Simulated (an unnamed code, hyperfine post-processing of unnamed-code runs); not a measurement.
# SnO2: muon and muonium states, part 2 of 2

Aim: the sites at which an implanted muon comes to rest in SnO2, and what a muon-spin experiment would see there. The muon is a hydrogen atom in the runs.

unnamed code; PBE.

So far. Step 3 (Start at (0.099, 0.381, 0.625), neutral cell): Nearest to the muon at the end: O 1.08 Å, O 1.40 Å, Sn 2.57 Å, Sn 2.57 Å, Sn 2.57 Å, O 2.59 Å. The cell's moment is 0.00 μB: the start moment was lost and the run ended unpolarised, so it gives no muonium coupling; whether a polarised solution lies lower at this site wasn't tested. Step 4 (Start at (0.267, 0.562, 1.031), cell charge +1): Nearest to the muon at the end: O 1.07 Å, O 1.43 Å, Sn 2.56 Å, Sn 2.56 Å, Sn 2.56 Å, O 2.59 Å.

**5. Start at (0.259, 0.717, 0.984), neutral cell**

Level of this step: DFT, PBE, plane-wave PAW, PAW set soft_2, collinear spin, scalar-relativistic (unnamed code).

The electron is added to the relaxed positive state, to see whether it binds there.

File input.yaml:

```yaml
crystal:
  lattice:
    - [5.175256, 0.0, -5.175256]
    - [-5.175256, 0.0, -5.175256]
    - [5.175256, 5.175256, 0.0]
  atoms:
    - { symbol: Sn, position: [0.5056889713, 0.489980736, 0.0044967102] }
    - { symbol: Sn, position: [-0.003620223, -0.0044690029, 0.0026670437] }
    - { symbol: Sn, position: [0.5035574769, -0.0045177735, -3.61436e-05] }
    - { symbol: Sn, position: [-0.0075699822, 0.4899489384, 0.0037353604] }
    - { symbol: Sn, position: [0.5063527194, 0.4899653307, 0.4904728163] }
    - { symbol: Sn, position: [-0.0010535417, -0.0044505096, 0.5072404818] }
    - { symbol: Sn, position: [-0.0018993396, 0.5001451111, 0.5063315437] }
    - { symbol: Sn, position: [0.5028508856, -0.0141094704, 0.4968211175] }
    - { symbol: O, position: [0.3189820497, 0.5374874354, 0.8646221913] }
    - { symbol: O, position: [0.829913745, 0.0047009864, 0.8427700418] }
    - { symbol: O, position: [0.5115371974, 0.8210407472, 0.1591424948] }
    - { symbol: O, position: [0.0085028865, 0.3219115768, 0.1647057733] }
    - { symbol: O, position: [0.8347011233, 0.3219912959, 0.6594890784] }
    - { symbol: O, position: [0.3300496356, 0.821118098, 0.661137894] }
    - { symbol: O, position: [0.3294219652, 0.3219728043, 0.3383453671] }
    - { symbol: O, position: [0.8319662846, 0.8211351896, 0.3404956932] }
    - { symbol: O, position: [0.173945599, 0.1675289728, 0.6639943556] }
    - { symbol: O, position: [0.6680310032, 0.6640861273, 0.6626997883] }
    - { symbol: O, position: [0.6645610136, 0.1675508415, 0.349539095] }
    - { symbol: O, position: [0.1717807821, 0.6641051455, 0.3401519736] }
    - { symbol: O, position: [0.9907829359, 0.6640029223, 0.8438349148] }
    - { symbol: O, position: [0.4886149132, 0.1674683043, 0.8400770058] }
    - { symbol: O, position: [0.1793704884, 0.9563157918, 0.1438433171] }
    - { symbol: O, position: [0.6713561417, 0.4804855745, 0.159903002] }
    - { symbol: H, position: [0.2592352689, 0.7167848266, 0.9841390841], spin: 0.8 }
magnetization:
  spin_polarized: true
kpoints:
  mp_grid: { grid: [2, 2, 2] }
scf:
  lower_state_search: "off"
  occupations: { method: fermi_dirac, width: 0.02 }
hamiltonian:
  xc: pbe
output:
  efg: { contact_densities: true, quadrupole_moments_barn: { O: -0.02558 } }
  forces: true
# [... lines on directions and stored grids left out ...]
relax:
  f_tol: 0.03
  max_steps: 35
```

Command:

```console
dft run input.yaml --threads 4 --pin off --max-ram 8192MiB --backend cpu --events-out ev --progress --plain --runs-dir out
```

Numbers of over 12 decimals in the logs are rounded to 6 here.

Output:

```text
[...]
Crystal: 25 atoms, lattice volume = 277.221 Å³
Basis set: ecut = 420 eV, 5521 PW (Γ), exchange–correlation on 100×100×100 points (8 copies of the dense FFT grid, shifted against one another)
Bands: 130, of which v1, the nominal top of the filled ones, is band 105 counted from 1 (104 counted from 0)
Symmetry: 1 space group operations
[...]
k-points: 8
[...]
Starting moments: Σ|m| = 0.8 μB on 1 of 25 sites
[...]
SCF iter   1: F=—  HF=-57288.179100 eV  |F-HF|=—  |Δ(HF+E_count)|=         —  Δρ=4.37e-2 (↑4.34e-2 ↓4.37e-2)  dr2=1.45e1  dr2_m=2.38e-1  M=0.095 μB ∫|m|=0.243 μB  β_m=0.30  ethr=3.10e-3  ⟨swp⟩=5.2  Hψ=7750  notcnv=0  defer=115
[...]
- { symbol: Sn, position: [-0.00729685, 0.489833, 0.00369593] }
    - { symbol: Sn, position: [0.506167, 0.489847, 0.490618] }
    - { symbol: Sn, position: [-0.0011978, -0.00438589, 0.507351] }
    - { symbol: Sn, position: [-0.00199528, 0.500516, 0.506574] }
    - { symbol: Sn, position: [0.502742, -0.013705, 0.497095] }
    - { symbol: O, position: [0.318146, 0.540104, 0.866310] }
    - { symbol: O, position: [0.830097, 0.00422503, 0.842389] }
    - { symbol: O, position: [0.513547, 0.820135, 0.158609] }
    - { symbol: O, position: [0.00923572, 0.321683, 0.164310] }
    - { symbol: O, position: [0.834569, 0.321692, 0.658796] }
    - { symbol: O, position: [0.330426, 0.820155, 0.658648] }
    - { symbol: O, position: [0.329051, 0.321683, 0.338952] }
    - { symbol: O, position: [0.830440, 0.820153, 0.341713] }
[...]
- { symbol: O, position: [0.989609, 0.664328, 0.844755] }
    - { symbol: O, position: [0.486965, 0.168215, 0.840453] }
    - { symbol: O, position: [0.180011, 0.954510, 0.142582] }
    - { symbol: O, position: [0.672612, 0.476670, 0.157355] }
    - { symbol: H, position: [0.258066, 0.720329, 0.986465] }
[key lines of the parts left out:]
SCF converged after 6 iterations
Magnetization: -0.0000 μB (104.5000 up, 104.5000 down)
Free energy (F): -57284.781385 eV
Fermi energy:    13.339945 eV
```

Run time: 54 s. Hardware: 4 threads of Arm Neoverse V1, shared host; peak memory 1.3 GiB; 3.4 min of CPU time.

Relaxation path:

```csv
step,energy less that of the first step (eV),largest force component (eV/Å)
1,0.0000,0.0935
2,-0.0041,0.0446
3,-0.0051,0.0398
4,-0.0054,0.0094
```

The atoms that moved most (Å):

```csv
atom,dx,dy,dz,length
O24,0.013,-0.013,0.013,0.023
H25,-0.012,0.012,-0.012,0.021
O9,-0.009,0.009,-0.009,0.016
O16,0.003,0.006,0.013,0.015
O14,-0.006,-0.013,0.003,0.015
O11,0.012,-0.003,-0.006,0.014
O22,-0.010,0.002,0.005,0.012
O19,0.004,0.010,-0.002,0.011
```

The relaxed structure:

```xyz
25
Lattice="5.1753 0.0000 -5.1753 -5.1753 0.0000 -5.1753 5.1753 5.1753 0.0000" Properties=species:S:1:pos:R:3 pbc="T T T"
Sn    0.1037    0.0211   -5.1527
Sn    0.0171    0.0129    0.0412
Sn    2.6299    0.0005   -2.5839
Sn   -2.5536    0.0191   -2.4972
Sn    2.6235    2.5391   -5.1546
Sn    2.6422    2.6257    0.0289
Sn    0.0210    2.6216   -2.5800
Sn    5.2453    2.5726   -2.5309
O     3.3347    4.4834   -4.4417
O     8.6337    4.3596   -4.3178
O    -0.7658    0.8208   -6.9021
O    -0.7666    0.8503   -1.7126
O     6.0637    3.4094   -5.9839
O     0.8742    3.4087   -5.9546
O     1.7923    1.7542   -3.3677
O     1.8217    1.7685   -8.5422
O     3.4683    3.4323   -1.7771
O     3.4460    3.4259   -6.8965
O     4.3855    1.8189   -4.3079
O    -0.7832    1.7629   -4.3303
O     6.0552    4.3718   -8.5595
O     5.9992    4.3496   -3.3907
O    -3.2703    0.7379   -5.8714
O     1.8284    0.8144   -5.9478
H     2.7129    5.1052   -5.0634
```

Nearest to the muon at the end: O 1.08 Å, O 1.40 Å, Sn 2.57 Å, Sn 2.57 Å, Sn 2.57 Å, O 2.59 Å. The cell's moment is 0.00 μB: the start moment was lost and the run ended unpolarised, so it gives no muonium coupling; whether a polarised solution lies lower at this site wasn't tested.

**6. The sites together**

```csv
start,cell charge,energy above the lowest of this charge (eV),nearest atoms (Å),A_iso (MHz),Δ (μs⁻¹)
1,+1,0.00,"O 1.07, O 1.43",-,0.039
1,0,0.00,"O 1.08, O 1.40",-,-
2,+1,0.00,"O 1.07, O 1.43",-,0.039
2,0,0.00,"O 1.08, O 1.40",-,-
```

**7. Results**

```yaml
lowest_site_found_positive_muon: O 1.07, O 1.43 Å; Δ 0.039 μs⁻¹
lowest_site_found_neutral_cell: O 1.08, O 1.40 Å; no coupling read
```

What this shows: The positive muon binds to one O at 1.07 Å. In zero field the polarisation of the positive muon would relax on a scale of 1/Δ = 26 μs. Two starts end with the same nearest neighbours, probably on sites alike in the crystal; the cell's shape and the force tolerance can still part their energies a little. Only a few starting points were tried, so a lower site may exist. The muon is held at rest: its zero-point motion, several tenths of an eV, can reorder sites and changes contact couplings. A charged cell sits in a uniform background, and the muon's images lie only 7.3 Å apart, which can shift site energies by tenths of an eV. Semilocal functionals tend to spread the electron of a neutral centre too far.

[Logs are printed without paths, hosts, clocks, repeated set-up lines and the standing remarks that a program may print on its own settings, such as how far it seeks lower states.]

[Hosts, paths, dates, database ids (printed as entryN), source tags and the programs' standing remarks are cut or masked in the printed files.]
